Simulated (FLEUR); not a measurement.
# CrSe2: which magnetic order is lowest, part 3 of 3

Wanted: the moments of CrSe2 and the energy of each order that was tried.

FLEUR MaX-R8.1; PBEsol; all-electron FLAPW, Dirac cores, scalar-relativistic bands.

So far, largest spin moment in the muffin-tin sphere (μB): step 2 (start 1: ferro +) 2.53; step 3 (order 2, typed as antiferro q=(0,1/2,1/2) +-) 2.44; step 4 (order 3, typed as antiferro q=(0,0,1/2) +-) 2.55.

### Step 5. Order 4, typed as no spin polarisation

Without spin polarisation no moment can form, so the difference from the other runs is what forming moments gains.

The k list default-1 (kpts.xml, not shown) is a Γ-centred 8×8×4 mesh.

File inp.xml:

```
<?xml version="1.0" encoding="UTF-8" standalone="no"?>
<fleurInput fleurInputVersion="0.39">
   <comment>
      CrSe2
   </comment>
   <calculationSetup>
      <cutoffs Kmax="3.6" Gmax="10.8" GmaxXC="10.8" numbands="0"/>
      <scfLoop itmax="130" minDistance="0.00002" maxIterBroyd="15" imix="Anderson" alpha="0.05" precondParam="0.0" spinf="2.0" sdNocoIR="T"/>
      <coreElectrons ctail="T" frcor="F" kcrel="0" coretail_lmax="0"/>
      <xcFunctional name="PBEs" relativisticCorrections="F"/>
      <magnetism jspins="1"/>
      <soc l_soc="F" theta="0.0" phi="0.0" spav="F"/>
      <expertModes spex="0" secvar="F"/>
      <geometryOptimization l_f="F" forcealpha="1.0" forcemix="BFGS" epsdisp="0.00001" epsforce="0.00001"/>
      <ldaU l_linMix="F" mixParam="0.05" spinf="1.0"/>
   </calculationSetup>
   <cell>
      <bzIntegration valenceElectrons="46.0" mode="hist" fermiSmearingEnergy="0.00110248">
         <kPointListSelection listName="default-1"/>
         <xi:include xmlns:xi="http://www.w3.org/2001/XInclude" href="kpts.xml"> </xi:include>
      </bzIntegration>
      <xi:include xmlns:xi="http://www.w3.org/2001/XInclude" href="sym.xml"> </xi:include>
      <bulkLattice scale="1.0">
         <bravaisMatrix>
            <row-1>    6.6670781183330181     0.0000000000188973     0.0000000000000000</row-1>
            <row-2>   -3.3335390591665091     5.7738590194852479     0.0000000000000000</row-2>
            <row-3>    0.0000000000000000     0.0000000000000000    10.9094396806507401</row-3>
         </bravaisMatrix>
      </bulkLattice>
   </cell>
   <atomSpecies>
      <species name="Chromium (Cr)" element="Cr" atomicNumber="24">
         <mtSphere radius="2.29" gridPoints="757" logIncrement="0.016"/>
         <atomicCutoffs lmax="8" lnonsphr="6"/>
         <electronConfig flipSpins="F">
            <coreConfig>(1s1/2) (2s1/2) (2p1/2) (2p3/2)</coreConfig>
            <valenceConfig>(3s1/2) (3p1/2) (3p3/2) (4s1/2) (3d3/2) (3d5/2)</valenceConfig>
            <stateOccupation state="(4s1/2)" spinUp="0.500000" spinDown="0.500000"/>
            <stateOccupation state="(3d3/2)" spinUp="1.000000" spinDown="1.000000"/>
            <stateOccupation state="(3d5/2)" spinUp="1.500000" spinDown="1.500000"/>
         </electronConfig>
         <energyParameters s="4" p="4" d="3" f="4"/>
         <lo type="SCLO" l="0" n="3" eDeriv="0"/>
         <lo type="SCLO" l="1" n="3" eDeriv="0"/>
      </species>
      <species name="Selenium (Se)" element="Se" atomicNumber="34">
         <mtSphere radius="2.29" gridPoints="757" logIncrement="0.016"/>
         <atomicCutoffs lmax="8" lnonsphr="6"/>
         <electronConfig flipSpins="F">
            <coreConfig>(1s1/2) (2s1/2) (2p1/2) (2p3/2) (3s1/2) (3p1/2) (3p3/2)</coreConfig>
            <valenceConfig>(4s1/2) (3d3/2) (3d5/2) (4p1/2) (4p3/2)</valenceConfig>
            <stateOccupation state="(4p1/2)" spinUp="0.666667" spinDown="0.666667"/>
            <stateOccupation state="(4p3/2)" spinUp="1.333333" spinDown="1.333333"/>
         </electronConfig>
         <energyParameters s="4" p="4" d="3" f="4"/>
      </species>
   </atomSpecies>
   <atomGroups>
      <atomGroup species="Chromium (Cr)">
         <relPos label="                   1">.0000000000 .0000000000 .0000000000</relPos>
         <force calculate="T" relaxXYZ="TTT"/>
      </atomGroup>
      <atomGroup species="Selenium (Se)">
         <relPos label="                   2">-1.000/3.000 1.000/3.000 -.2471489900</relPos>
         <relPos label="                   3">1.000/3.000 -1.000/3.000 .2471489900</relPos>
         <force calculate="T" relaxXYZ="TTT"/>
      </atomGroup>
   </atomGroups>
   <output dos="F" band="F" slice="F">
      <bandDOS minEnergy="-.5*Htr" maxEnergy="0.5*Htr" sigma="0.015" storeEVData="T"/>
      <plotting iplot="0" polar="F">
         <plot TwoD="T" vec1="  1.0  0.0  0.0" vec2="  0.0  1.0  0.0" vec3="  0.0  0.0  1.0" zero="  0.0  0.0  0.0" file="plot"/>
      </plotting>
      <moessbauerParams electricFieldGradient="F" isomerShift="F" coreHyperfine="F" valenceHyperfine="F"/>
   </output>
</fleurInput>
```

File crystal.txt:

```
CrSe2
&input film=F cartesian=F /
3.52806580358  0.00000000001  0.00000000000
-1.76403290179  3.05539461212  0.00000000000
0.00000000000  0.00000000000  5.77302686280
1.8897261246
1.0 1.0 1.0

3
24 0.00000000000  0.00000000000  0.00000000000
34 0.66666666667  0.33333333333  0.75285101000
34 0.33333333333  0.66666666667  0.24714899000

&kpt div1=8 div2=8 div3=4 gamma=T /
```

The run is started by

```bash
$ OMP_NUM_THREADS=1 inpgen -f crystal.txt > inpgen.log  # inp.xml is then edited as shown
$ OMP_NUM_THREADS=1 mpirun -n 4 fleur_MPI > fleur.log
```

Output:

```text
[banner, memory and clock lines left out]
Welcome to FLEUR        (www.flapw.de)
      MaX-Release 8.1          (www.max-centre.eu)

 ========== k-point set info ==========
 Selected k-point list: default-1
 k-point list type: mesh
 0 x 0 x 0
 Number of k points: 36

 [... set-up left out ...]
 Iteration:     1   Distance:      23.89516779 me/bohr^3
 Iteration:     2   Distance:      16.35262627 me/bohr^3
 Iteration:     3   Distance:      11.06437781 me/bohr^3
 Iteration:     4   Distance:       6.20572459 me/bohr^3
 Iteration:     5   Distance:       2.76102136 me/bohr^3
[...]
<FermiEnergy value="0.2289402493" units="Htr"/>
         [... left out ...]
         <totalEnergy value="    -5906.9933493751" units="Htr">
            <sumOfEigenvalues value="    -3422.7229862651">
               <coreElectrons value="-3379.9851738075"/>
               <valenceElectrons value="-42.7378124575"/>
            </sumOfEigenvalues>
         [... left out ...]
            <freeEnergy value="-5906.9938337921"/>
            <extrapolationTo0K value="-5906.9935915836"/>
         </totalEnergy>
         <densityConvergence units="me/bohr^3">
            <chargeDensity spin="1" distance="0.0000027900"/>
         </densityConvergence>
      </iteration>
```

Wall time 13 s (4 MPI ranks of Intel Xeon 6975P-C (Granite Rapids), shared host); peak memory 0.25 GiB.

This step gave:

- free energy: -160737.4908 eV
- program's band gap on this mesh (in a metal only a level spacing): 0.05525 eV
- final state: non-magnetic (no spin polarisation)

It lies 772 meV a seeded atom over the first start.

### Step 6. Ranking

Free energies are divided by the number of seeded atoms, so that cells of unlike size compare. Wavevectors q in the names are fractions of the primitive cell's reciprocal vectors.

Orders:

```
                     start                                  final state  typed order kept  energy over the lowest (meV a seeded atom)  largest sphere moment (μB)  net moment (μB a primitive cell)  mesh matched  CPU time (s)
                   ferro +  ferromagnetic, with opposed induced moments               yes                                           0                       2.535                             2.182           yes         77.02
antiferro q=(0,1/2,1/2) +-                            antiferromagnetic               yes                                       95.28                       2.443                                 0            no         649.6
  antiferro q=(0,0,1/2) +-                            antiferromagnetic               yes                                       18.66                       2.546                                 0           yes         221.3
      no spin polarisation                                 non-magnetic                 -                                         772                           0                                 0           yes         50.36
```

### Step 7. Outcome

```yaml
lowest_state_found: ferromagnetic (typed ferro +)
largest_site_spin_moment: 2.53 μB
next_finished_state: antiferromagnetic, 18.7 meV a seeded atom higher
energy_gained_by_spin_polarisation: 772 meV a seeded atom
```

The lowest state found is ferromagnetic, reached from the start ferro +, with moments up to 2.53 μB. The next finished state costs 19 meV a seeded atom. Forming the largest moments gains far more than ordering them, so they should outlast the ordering temperature. The k meshes of the cells are not all equivalent, which blurs small differences. Only 4 starts were tried; other patterns of signs, canted and longer-period orders were not.

[Logs and program files are shortened in this print: banners, set-up blocks, solver, clock and traceback lines can be left out without a mark of their own.]

[Logs are printed without paths, hosts, clocks, repeated set-up lines and the standing remarks that a program may print on its own settings, such as how far it seeks lower states.]

[Hosts, paths, dates, database ids (printed as entryN), source tags and the programs' standing remarks are cut or masked in the printed files.]

[Where a cell is said to come from a database of computed structures, the database is the Materials Project.]
